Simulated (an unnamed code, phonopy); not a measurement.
# Aluminum: B_T against temperature, fitted and tested on a withheld row

System: Aluminum, 1 Al in the cell, space group Fm-3m. Cell as run: a = 2.816, b = 2.816, c = 2.816 Å, angles 60.0, 60.0, 60.0°, 1 atoms. From the study “Al (Aluminum, Fm-3m): phonons against volume”.

Method: DFT LDA, scalar-relativistic, plane waves, PAW; PAW set soft_1 (unnamed code). Settings shared by all rows: cutoff 420 eV.

Phonopy-qha, vinet fit of F(V) at each temperature; no electronic free energy.

Computed values, one withheld:

| temperature (K) | B_T (GPa) |
| --- | --- |
| 75 | 79.47 |
| 100 | 78.97 |
| 125 | 78.37 |
| 150 | 77.71 |
| 175 | 77.03 |
| 200 | 76.33 |
| 225 | 75.61 |
| 250 | 74.88 |
| 275 | 74.15 |
| 300 | 73.40 |
| 325 | 72.66 |
| 350 | 71.90 |
| 375 | ? |
| 400 | 70.38 |
| 425 | 69.62 |
| 450 | 68.85 |
| 475 | 68.08 |
| 500 | 67.30 |

Fit the rows given and predict the B_T at temperature = 375 K.

**Law.** Once most modes are excited, both the growth of the volume and the vibrations' own part of the curvature go almost in proportion to T, so B_T is close to a straight line. Only rows from 300 K up are used. In symbols, B_T = c0 + c1 τ, τ = T/100 K, with B_T in GPa.

**Fit.** Least squares on 8 rows: the means are 4.03125 for τ and 70.2738 for the value; the sums about the means are Sxx = 3.67969 and Sxy = -11.2234. So c1 = Sxy/Sxx = -3.0501 and c0 = 70.2738 − c1 × 4.03125 = 82.5695.

| temperature (K) | τ | computed | fit | computed − fit |
| --- | --- | --- | --- | --- |
| 300 | 3 | 73.40 | 73.419 | -0.019 |
| 325 | 3.25 | 72.66 | 72.657 | 0.003 |
| 350 | 3.5 | 71.90 | 71.894 | 0.006 |
| 400 | 4 | 70.38 | 70.369 | 0.011 |
| 425 | 4.25 | 69.62 | 69.607 | 0.013 |
| 450 | 4.5 | 68.85 | 68.844 | 0.006 |
| 475 | 4.75 | 68.08 | 68.082 | -0.002 |
| 500 | 5 | 67.30 | 67.319 | -0.019 |

The modulus falls by 3.05 GPa for each 100 K, 4.2 % of its value at 300 K.

**Prediction.** At temperature = 375 K, τ = 3.75, so the law predicts 71.132 GPa. The computed value is 71.15 GPa, 0.018 above the prediction (under 0.1 % of it). The row lies between fitted rows, so this is an interpolation. The miss is 1.6 times the rms residual of the fit, 0.012.

Wall times in the study that this comes from, which may hold more runs than are used here (unnamed code, LDA, Al, 1 atom, cutoff 420 eV), all on 8 threads of Arm Neoverse V1, shared host:

| run | k-mesh | q-mesh | runs | wall time |
| --- | --- | --- | --- | --- |
| SCF | 8×8×8 | – | 1 | 0.71 s |
| cell relaxation | 18×18×18 | – | 1 | 1.6 s |
| cell relaxation | 20×20×20 | – | 1 | 1 s |
| DFPT phonons | 20×20×20 | 4×4×4 | 6 | 26 to 27 s each |
| SCF | 20×20×20 | – | 5 | 0.39 to 0.93 s each |

[Hosts, paths, dates, database ids (printed as entryN), source tags and the programs' standing remarks are cut or masked in the printed files.]

[A step with changed settings may run another functional than the one named; its input shows which.]

[Pressures of single members of a volume series are the stress at the run's cutoff; with an incomplete basis they can lie off −dE/dV of the same runs, and they are not shown converged.]
